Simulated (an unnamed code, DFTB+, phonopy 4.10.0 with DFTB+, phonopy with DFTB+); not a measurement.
## TaRu (Pm-3m): cheap methods against DFT phonons

What does a cheap method lose on the vibrations of TaRu (Pm-3m)?

Calculated with the unnamed code; DFT PBEsol, scalar-relativistic, plane waves, PAW (first level).

Report form: the programs' logs are mostly left out.

## Step 1: The structure

The structure is cubic, space group Pm-3m (No. 221). The conventional cell has a = 3.187 Å, b = 3.187 Å, c = 3.187 Å, α = 90.00°, β = 90.00°, γ = 90.00°. Ta has 8 Ru at 2.76 Å nearest. Nearest to Ru lie 8 Ta at 2.76 Å. Farther neighbours are not listed.

Structure file:

```cif
data_structure
_symmetry_space_group_name_H-M 'Pm-3m'
_symmetry_Int_Tables_number 221
_cell_length_a 3.1870
_cell_length_b 3.1870
_cell_length_c 3.1870
_cell_angle_alpha 90.000
_cell_angle_beta 90.000
_cell_angle_gamma 90.000
_cell_volume 32.37
loop_
_atom_site_label
_atom_site_type_symbol
_atom_site_symmetry_multiplicity
_atom_site_Wyckoff_symbol
_atom_site_fract_x
_atom_site_fract_y
_atom_site_fract_z
_atom_site_occupancy
Ta1 Ta 1 b 0.50000 0.50000 0.50000 1
Ru1 Ru 1 a 0.00000 0.00000 0.00000 1
```

## Step 2: A first look

A cheap run with smearing and empty bands tells whether the crystal has a gap, which sets the smearing width and the k meshes later on.

input.yaml reads:

```yaml
crystal:
  lattice:
    - [3.187, 0.0, 0.0]
    - [0.0, 3.187, 0.0]
    - [0.0, 0.0, 3.187]
  atoms:
    - { symbol: Ta, position: [0.5, 0.5, 0.5] }
    - { symbol: Ru, position: [0.0, 0.0, 0.0] }
kpoints:
  mp_grid: { grid: [6, 6, 6] }
hamiltonian:
  xc: pbesol
scf:
  occupations: { method: gaussian, width: 0.1 }
output:
  forces: true
  stress: true
  eigenvalues: true
```

Started as:

```sh
$ dft run input.yaml --threads 2 --pin off --max-ram 5120MiB --backend cpu --events-out ev --progress --plain --runs-dir out
```

Run time: 0.81 s. Hardware: 2 threads of AMD EPYC 7R13 (Zen 3), shared host; peak memory 0.35 GiB.

Worked out from the results:

* pressure: -11.06 GPa
* volume per atom: 16.19 Å³
* gap on the k-mesh: 0 eV

No gap opens on this mesh, so smearing is kept; the start stands at -11 GPa.

## Step 3: Rough relaxation

The start is far from rest, so a first relaxation with loose thresholds takes it most of the way.

Changes to input.yaml since step 2:

```diff
@@ -18 +18,6 @@
   eigenvalues: true
+relax:
+  adjacent_minimum: "off"
+  f_tol: 0.05
+  max_steps: 80
+  cell: { stress_tol: 0.5 }
```

It took 3 s on 2 threads; peak memory 0.36 GiB.

The steps of the relaxation:

```csv
step,energy less that of the first step (eV),largest force component (eV/Å),pressure (GPa),volume (Å³)
1,0.0000,0.0000,-11.06,32.37
2,0.2695,0.0000,36.52,27.86
3,-0.0494,0.0000,-2.03,31.20
4,-0.0510,0.0000,0.16,30.95
5*,-0.0506,0.0000,0.16,30.95
```

Relaxation steps marked * repeat the geometry before them on a plane-wave basis chosen anew for their cell, so energy and pressure can jump there. Relaxation step 2 was tried and not accepted.

Forces are held to the 48 operations that the run works with; a distortion that breaks them can't arise in this run.

```csv
"conventional cell, symmetrised",before,after,change
a (Å),3.187,3.140,-1.5 %
b (Å),3.187,3.140,-1.5 %
c (Å),3.187,3.140,-1.5 %
volume (Å³/atom),16.19,15.47,-4.4 %
```

Final coordinates:

```xyz
2
Lattice="3.1395 0.0000 0.0000 0.0000 3.1395 0.0000 0.0000 0.0000 3.1395" Properties=species:S:1:pos:R:3 pbc="T T T"
Ta    1.5698    1.5698    1.5698
Ru    0.0000    0.0000    0.0000
```

Numbers from this step:

```yaml
pressure: 0.1612 GPa
volume_per_atom: 15.47 Å³
```

## Step 4: Relaxation

Harmonic phonons need atoms free of forces, and the cell at zero pressure is wanted, so the reference level first brings cell and atoms to rest.

input.yaml, the sections that differ from step 3:

```yaml
crystal:
  lattice:
    - [3.1395377553, 0.0, 0.0]
    - [0.0, 3.1395377553, 0.0]
    - [0.0, 0.0, 3.1395377553]
  atoms:
    - { symbol: Ta, position: [0.5, 0.5, 0.5] }
    - { symbol: Ru, position: [0.0, 0.0, 0.0] }
kpoints:
  mp_grid: { grid: [12, 12, 12] }
relax:
  adjacent_minimum: "off"
  f_tol: 0.005
  max_steps: 80
  cell: { stress_tol: 0.05 }
# hamiltonian, scf, output: as in step 3
```

The job ended after 6 s (2 threads; peak memory 0.4 GiB; 11 s of CPU time).

Little changed from the start: no atom moved by 0.005 Å and no cell edge by 0.1 %.

Worked out from the results:

```
pressure        : 1.40e-4 GPa
volume per atom : 15.48 Å³
```

## Step 5: Tight relaxation

Linear response wants forces and stress near zero, so the relaxation is tightened. Mesh or smearing change with it, which can move the cell a little.

input.yaml reads:

```yaml
crystal:
  lattice:
    - [3.1398906875, 0.0, 0.0]
    - [0.0, 3.1398906875, 0.0]
    - [0.0, 0.0, 3.1398906875]
  atoms:
    - { symbol: Ta, position: [0.5, 0.5, 0.5] }
    - { symbol: Ru, position: [0.0, 0.0, 0.0] }
kpoints:
  mp_grid: { grid: [12, 12, 12] }
hamiltonian:
  xc: pbesol
scf:
  occupations: { method: methfessel_paxton, width: 0.15 }
output:
  forces: true
  stress: true
  eigenvalues: true
  write_density: true
  write_potential: true
  elf: true
  volumetric_format: npy
relax:
  adjacent_minimum: "off"
  f_tol: 0.001
  max_steps: 60
  cell: { stress_tol: 0.01 }
```

Wall time 5.5 s (2 threads); peak memory 0.43 GiB; 9.8 s of CPU time.

Little changed from the start: no atom moved by 0.005 Å and no cell edge by 0.1 %.

Numbers from this step:

* pressure: -1.31e-5 GPa

The pressure is down to 1.3e-5 GPa, small enough for phonons.

## Step 6: Reference phonons by linear response

Linear response needs no supercell and no finite shift, so it serves as the reference.

input.yaml reads:

```yaml
crystal:
  lattice:
    - [3.1396997518, 0.0, 0.0]
    - [0.0, 3.1396997518, 0.0]
    - [0.0, 0.0, 3.1396997518]
  atoms:
    - { symbol: Ta, position: [0.5, 0.5, 0.5] }
    - { symbol: Ru, position: [0.0, 0.0, 0.0] }
kpoints:
  mp_grid: { grid: [12, 12, 12] }
hamiltonian:
  xc: pbesol
scf:
  occupations: { method: methfessel_paxton, width: 0.15 }
output:
  eigenvalues: true
phonons:
  method: dfpt
  qmesh: [3, 3, 3]
  temperatures: { t_max: 1000, t_step: 50 }
  qpath:
    path:
      - [[0.0, 0.0, 0.0], [0.0, 0.5, 0.0], [0.5, 0.5, 0.0], [0.0, 0.0, 0.0], [0.5, 0.5, 0.5], [0.0, 0.5, 0.0]]
      - [[0.5, 0.5, 0.5], [0.5, 0.5, 0.0]]
    npoints: 12
```

It took 6.8 min on 2 threads; peak memory 1.7 GiB.

Numbers from this step:

```yaml
sum_rule_residual_before_enforcement: 5.97e-5 eV/Å²
lowest_frequency_on_the_path: -131.6 cm⁻¹
share_of_modes_beyond_3i_cm_minus1_on_the_dense_interpolated_mesh: 0.2528
highest_optical_zone_centre_mode_no_lo_to_term: 141.3 cm⁻¹
lowest_optical_zone_centre_mode: 141.3 cm⁻¹
lowest_mode_on_the_q_mesh_acoustic_ones_at_the_zone_centre_apart: -121.9 cm⁻¹
```

Frequencies (cm⁻¹) at each irreducible wavevector; negative means imaginary. Frequencies by wavevector:

```csv
q (fractions),star,mode 1,mode 2,mode 3,mode 4,mode 5,mode 6
0 0 0,1,0,0,0,141.3,141.3,141.3
0 0 0.3333,6,61.57,61.57,80.24,116.9,116.9,117.2
0 0.3333 0.3333,12,-121.9,-76.09,63.5,97.79,165,168.9
0.3333 0.3333 0.3333,8,-121,47.18,47.18,131.5,143.3,143.3
```

No LO-TO term; unit eigenvectors of the mass-weighted matrix. Modes at Γ, with each element's share of the kinetic energy:

```csv
mode,frequency (cm⁻¹),symmetry,Ta %,Ru %
1,0.0,T1u,64,36
2,0.0,T1u,64,36
3,0.0,T1u,64,36
4,141.3,T1u,36,64
5,141.3,T1u,36,64
6,141.3,T1u,36,64
```

Displacements in mode 6 (141.3 cm⁻¹), the largest set to 1:
```
Ta1  0.00 -0.56  0.31
Ru2  0.00  1.00 -0.56
```

The lowest mode on the 3×3×3 mesh, acoustic ones at Γ apart, is imaginary, 122i cm⁻¹.

## Step 7: Displaced cells, DFTB+ GFN1-xTB

Moving one atom of a 3×3×3 supercell by 0.01 Å and reading all forces gives a row of force constants; symmetry keeps the number of cells small. Extended tight binding keeps a minimal basis and fitted matrix elements, to save cost against DFT; its parameters were fitted to molecules.

This step: GFN1-xTB tight binding, periodic (DFTB+ 25.1).

forces.py reads:

```python
import os
import numpy as np
from ase.io import read, write
from ase.units import Rydberg
from ase.calculators.dftb import Dftb
from glob import glob

def calculator(label):
    return Dftb(label=label, directory=label, kpts={'size': (4, 4, 4), 'gamma': True}, Hamiltonian_='xTB', Hamiltonian_Method='GFN1-xTB', Hamiltonian_SCCTolerance=1e-8, Hamiltonian_MaxSCCIterations=200, Hamiltonian_Filling='Fermi { Temperature [K] = 1160 }', Hamiltonian_Mixer='Broyden { MixingParameter = 0.1 }')

forces = []
for name in sorted(glob('POSCAR-*')):
    atoms = read(name, format='vasp')
    atoms.calc = calculator(name.replace('POSCAR', 'disp'))
    forces.append(atoms.get_forces())
    print(name, 'energy', round(atoms.get_potential_energy(), 6), 'eV  largest force', round(float(abs(forces[-1]).max()), 5), 'eV/A', flush=True)
np.save('forces.npy', np.array(forces))
```

POSCAR reads:

```
Ta Ru
 1.0000000000000000
     3.1396997518143022    0.0000000000000000    0.0000000000000000
     0.0000000000000000    3.1396997518143022    0.0000000000000000
     0.0000000000000000    0.0000000000000000    3.1396997518143022
 Ta  Ru 
   1   1
Direct
  0.4999999999999999  0.4999999999999999  0.4999999999999999
 -0.0000000000000000  0.0000000000000000  0.0000000000000000
```

displace.py reads:

```python
import phonopy
from phonopy.interface.calculator import read_crystal_structure, write_supercells_with_displacements
cell, info = read_crystal_structure('POSCAR', interface_mode='vasp')
ph = phonopy.Phonopy(cell, supercell_matrix=[3, 3, 3], primitive_matrix='P')
ph.generate_displacements(distance=0.01)
write_supercells_with_displacements('vasp', ph.supercell, ph.supercells_with_displacements)
ph.save('phonopy_disp.yaml')
print(len(ph.supercells_with_displacements), 'displaced supercells of', len(ph.supercell), 'atoms')
```

Started as:

```sh
$ python displace.py
$ OMP_NUM_THREADS=2 python forces.py
```

The largest force components lie between 0.067 and 0.14 eV/Å.

## Step 8: From forces to phonons, DFTB+ GFN1-xTB

Forces over shifts give the constants, symmetry fills in the rest, and the drift of the forces is removed so that the acoustic modes vanish at Γ. Only wavevectors that fit the supercell are exact.

phonons.py reads:

```python
import numpy as np
import phonopy

ph = phonopy.load('phonopy_disp.yaml', produce_fc=False, is_nac=False)
f = np.load('forces.npy')
ph.forces = f - f.mean(axis=1, keepdims=True)
ph.produce_force_constants()
ph.symmetrize_force_constants()
ph.run_mesh([3, 3, 3], is_gamma_center=True)
m = ph.get_mesh_dict()
for q, w, x in zip(m['qpoints'], m['weights'], m['frequencies']):
    print('q', np.round(q, 4), 'weight', w, 'THz', np.round(x, 3))
ph.run_mesh([15, 15, 15], is_gamma_center=True)
ph.run_thermal_properties(temperatures=[100, 300], cutoff_frequency=0.05)
for t, F, S, C in zip(*ph.thermal_properties.thermal_properties):
    print(f'T {t:.0f} K  F {F:.3f} kJ/mol  S {S:.3f} J/K/mol  Cv {C:.3f} J/K/mol')
```

Started as:

```sh
$ python phonons.py
```

Worked out from the results:

```yaml
share_of_modes_beyond_3i_cm_minus1_on_the_dense_interpolated_mesh: 0.1128
lowest_frequency_on_the_path: -102.4 cm⁻¹
highest_optical_zone_centre_mode_no_lo_to_term: 197.1 cm⁻¹
lowest_optical_zone_centre_mode: 197.1 cm⁻¹
lowest_mode_on_the_q_mesh_acoustic_ones_at_the_zone_centre_apart: -98.47 cm⁻¹
```

No LO-TO term; unit eigenvectors of the mass-weighted matrix. Modes at Γ, with each element's share of the kinetic energy:

```csv
mode,frequency (cm⁻¹),symmetry,Ta %,Ru %
1,0.0,T1u,64,36
2,0.0,T1u,64,36
3,0.0,T1u,64,36
4,197.1,T1u,36,64
5,197.1,T1u,36,64
6,197.1,T1u,36,64
```

Frequencies (cm⁻¹) at each irreducible wavevector; negative means imaginary. Frequencies by wavevector:

```csv
q (fractions),star,mode 1,mode 2,mode 3,mode 4,mode 5,mode 6
0 0 0,1,0,0,0,197.1,197.1,197.1
0.3333 0 0,6,110.6,114.1,114.1,165.9,172.8,172.8
0.3333 0.3333 0,12,-98.47,86.83,128.5,134.4,194.7,208.3
0.3333 0.3333 0.3333,8,-47.94,117.9,117.9,164.7,164.7,182
```

Phonopy, no LO-TO term. The phonon branches at the labelled points (cm⁻¹):

```csv
point,branch 1,branch 2,branch 3,branch 4,branch 5,branch 6
Γ,0,0,0,197,197,197
halfway,91,91,130,150,182,182
X,127,148,148,150,150,155
halfway,-29,39,131,137,197,202
M,-94,-94,108,126,216,216
halfway,-39,117,120,156,184,186
Γ,0,0,0,197,197,197
halfway,-77,129,129,166,166,183
R,134,134,134,145,145,145
halfway,28,45,136,149,184,189
X,127,148,148,150,150,155
jump to R,134,134,134,145,145,145
halfway,50,50,122,136,190,190
M,-94,-94,108,126,216,216
```

The phonon density of states has structure finer than the step of the table below, so its rows give means over 10 cm⁻¹, whole bins alone (the curve runs from -112 to 233 cm⁻¹). Peaks (cm⁻¹: height): Ru -77.6: 0.00892, 130.8: 0.0391, 185.0: 0.0361; Ta -77.6: 0.00615, 115.6: 0.0194, 135.1: 0.0336, 187.2: 0.0378.

Phonopy on the run's constants, 19x19x19 mesh, Gaussian sigma 2.5 cm-1. Phonon density of states against wavenumber; means over each step; values in 1/cm⁻¹/cell:

```csv
wavenumber (cm⁻¹),Ru,Ta
-100,0.00180,0.00127
-90,0.00459,0.00325
-80,0.00780,0.00539
-70,0.00608,0.00423
-60,0.00577,0.00404
-50,0.00529,0.00368
-40,0.00269,0.00191
-30,0.00300,0.00216
-20,0.00167,0.00123
-10,8.3e-4,5.9e-4
0,3.2e-4,2.5e-4
10,3.3e-4,2.4e-4
20,0.00197,0.00142
30,0.00308,0.00223
40,0.00300,0.00242
50,0.00497,0.00393
60,0.00543,0.00438
70,0.00589,0.00499
80,0.00826,0.00728
90,0.00807,0.00751
100,0.0104,0.0103
110,0.0158,0.0154
120,0.0232,0.0150
130,0.0346,0.0257
140,0.0170,0.0291
150,0.0112,0.0233
160,0.0111,0.0115
170,0.0146,0.0154
180,0.0313,0.0309
190,0.0284,0.0323
200,0.0134,0.0178
210,0.00707,0.00970
220,8.9e-4,0.00121
```

The thermal lines of the log leave the imaginary modes out and are not taken as results.

The highest mode goes from 184 cm⁻¹ in the first level to 216 cm⁻¹ in the same cell, which was relaxed with PBEsol and not with GFN1-xTB.

## Step 9: The two compared: unnamed-code PBEsol and DFTB+ GFN1-xTB

Modes are matched by rank at each shared wavevector, so modes of unlike symmetry can be paired where their order differs.

Numbers from this step:

| Item | Value |
| --- | --- |
| root-mean-square difference | 60.84 cm⁻¹ |
| largest difference | 162.9 cm⁻¹ |
| root-mean-square difference on the path | 63 cm⁻¹ |
| largest difference on the path | 162.9 cm⁻¹ |

The 12 of 21 modes that differ most. Frequencies side by side:

```csv
q (reciprocal lattice),mode,unnamed-code PBEsol (cm⁻¹),DFTB+ GFN1-xTB (cm⁻¹)
0 0 0,4,141.3,197.1
0 0 0,5,141.3,197.1
0 0 0,6,141.3,197.1
0 0 0.3333,1,61.57,110.6
0 0 0.3333,2,61.57,114.1
0 0 0.3333,5,116.9,172.8
0 0 0.3333,6,117.2,172.8
0 0.3333 0.3333,2,-76.09,86.83
0 0.3333 0.3333,3,63.5,128.5
0.3333 0.3333 0.3333,1,-121,-47.94
0.3333 0.3333 0.3333,2,47.18,117.9
0.3333 0.3333 0.3333,3,47.18,117.9
```

Lines: unnamed-code PBEsol. The phonon branches at the labelled points (cm⁻¹):

```csv
point,branch 1,branch 2,branch 3,branch 4,branch 5,branch 6
Γ,0,0,0,141,141,141
halfway,48,48,92,108,126,126
X,68,77,77,103,103,125
halfway,-100,-93,62,99,161,167
M,-132,-132,42,95,184,184
halfway,-88,24,73,104,139,157
Γ,0,0,0,141,141,141
halfway,-128,65,65,129,144,144
R,66,66,66,111,111,111
halfway,-106,-100,92,128,143,155
X,68,77,77,103,103,125
R,66,66,66,111,111,111
halfway,-90,-90,55,103,157,157
M,-132,-132,42,95,184,184
```

The same for DFTB+ GFN1-xTB:

```csv
point,branch 1,branch 2,branch 3,branch 4,branch 5,branch 6
Γ,0,0,0,197,197,197
X,127,148,148,150,150,155
M,-94,-94,108,126,216,216
Γ,0,0,0,197,197,197
R,134,134,134,145,145,145
X,127,148,148,150,150,155
R,134,134,134,145,145,145
M,-94,-94,108,126,216,216
```

Differences on the mesh leave out the acoustic modes at Γ and count each listed wavevector once.

The largest difference on the solved modes is 162.9 cm⁻¹, 88 % of the first level's highest frequency, between 76i and 87 cm⁻¹ as paired by rank.

## Step 10: Relaxing the cell, DFTB+ GFN1-xTB

A level has its own equilibrium cell, which is sought here; levels that aren't relaxed below take the first one's cell. 

relax.py reads:

```python
import os
import numpy as np
from ase.io import read, write
from ase.units import Rydberg
from ase.calculators.dftb import Dftb
from ase.constraints import FixSymmetry
from ase.optimize import BFGS
from ase.filters import FrechetCellFilter

def calculator(label):
    return Dftb(label=label, directory=label, kpts={'size': (12, 12, 12), 'gamma': True}, Hamiltonian_='xTB', Hamiltonian_Method='GFN1-xTB', Hamiltonian_SCCTolerance=1e-8, Hamiltonian_MaxSCCIterations=200, Hamiltonian_Filling='Fermi { Temperature [K] = 1160 }', Hamiltonian_Mixer='Broyden { MixingParameter = 0.1 }')

atoms = read('POSCAR')
atoms.set_constraint(FixSymmetry(atoms))
atoms.calc = calculator('relax')
opt = BFGS(FrechetCellFilter(atoms), trajectory='relax.traj')
if not opt.run(fmax=0.002, steps=60):
    raise RuntimeError('relaxation not converged')
print('cell', atoms.cell.cellpar().round(4), 'volume per atom', round(atoms.get_volume() / len(atoms), 4))
atoms.set_constraint()
if not os.environ.get('OMPI_COMM_WORLD_RANK', '0').strip('0'):
    write('POSCAR_relaxed', atoms, format='vasp', direct=True, parallel=False)
```

POSCAR is that of step 7.

Started as:

```sh
$ OMP_NUM_THREADS=2 python relax.py
```

Relaxation path:

```csv
step,energy less that of the first step (eV),volume (Å³)
1,0.0000,30.95
2,-0.0066,31.40
3,-0.0067,31.39
4,-0.0067,31.39
```

```csv
"conventional cell, symmetrised",before,after,change
a (Å),3.140,3.155,+0.5 %
b (Å),3.140,3.155,+0.5 %
c (Å),3.140,3.155,+0.5 %
volume (Å³/atom),15.48,15.70,+1.4 %
```

The relaxed structure:

```xyz
2
Lattice="3.1545 0.0000 0.0000 0.0000 3.1545 0.0000 0.0000 0.0000 3.1545" Properties=species:S:1:pos:R:3 pbc="T T T"
Ta    1.5773    1.5773    1.5773
Ru    0.0000    0.0000    0.0000
```

Worked out from the results:

```yaml
volume_per_atom: 15.70 Å³
```

Its volume is 1.4 % above that of the first level.

## Step 11: Displaced cells, DFTB+ GFN1-xTB (own cell)

forces.py is that of step 7.

POSCAR reads:

```
Ta Ru
 1.0000000000000000
     3.1545177000000009    0.0000000000000000    0.0000000000000000
     0.0000000000000000    3.1545177000000009    0.0000000000000000
     0.0000000000000000    0.0000000000000000    3.1545177000000009
 Ta  Ru 
   1   1
Direct
  0.4999999999999999  0.4999999999999999  0.4999999999999999
  0.0000000000000000  0.0000000000000000  0.0000000000000000
```

displace.py is that of step 7.

Started as:

```sh
$ python displace.py
$ OMP_NUM_THREADS=2 python forces.py
```

The largest force components lie between 0.047 and 0.11 eV/Å.

(Part 1 of 2 ends here.)

[Host names and launcher messages were left out of these logs when they were recorded.]

[Logs are printed without paths, hosts, clocks, repeated set-up lines and the standing remarks that a program may print on its own settings, such as how far it seeks lower states.]

[Hosts, paths, dates, database ids (printed as entryN), source tags and the programs' standing remarks are cut or masked in the printed files.]
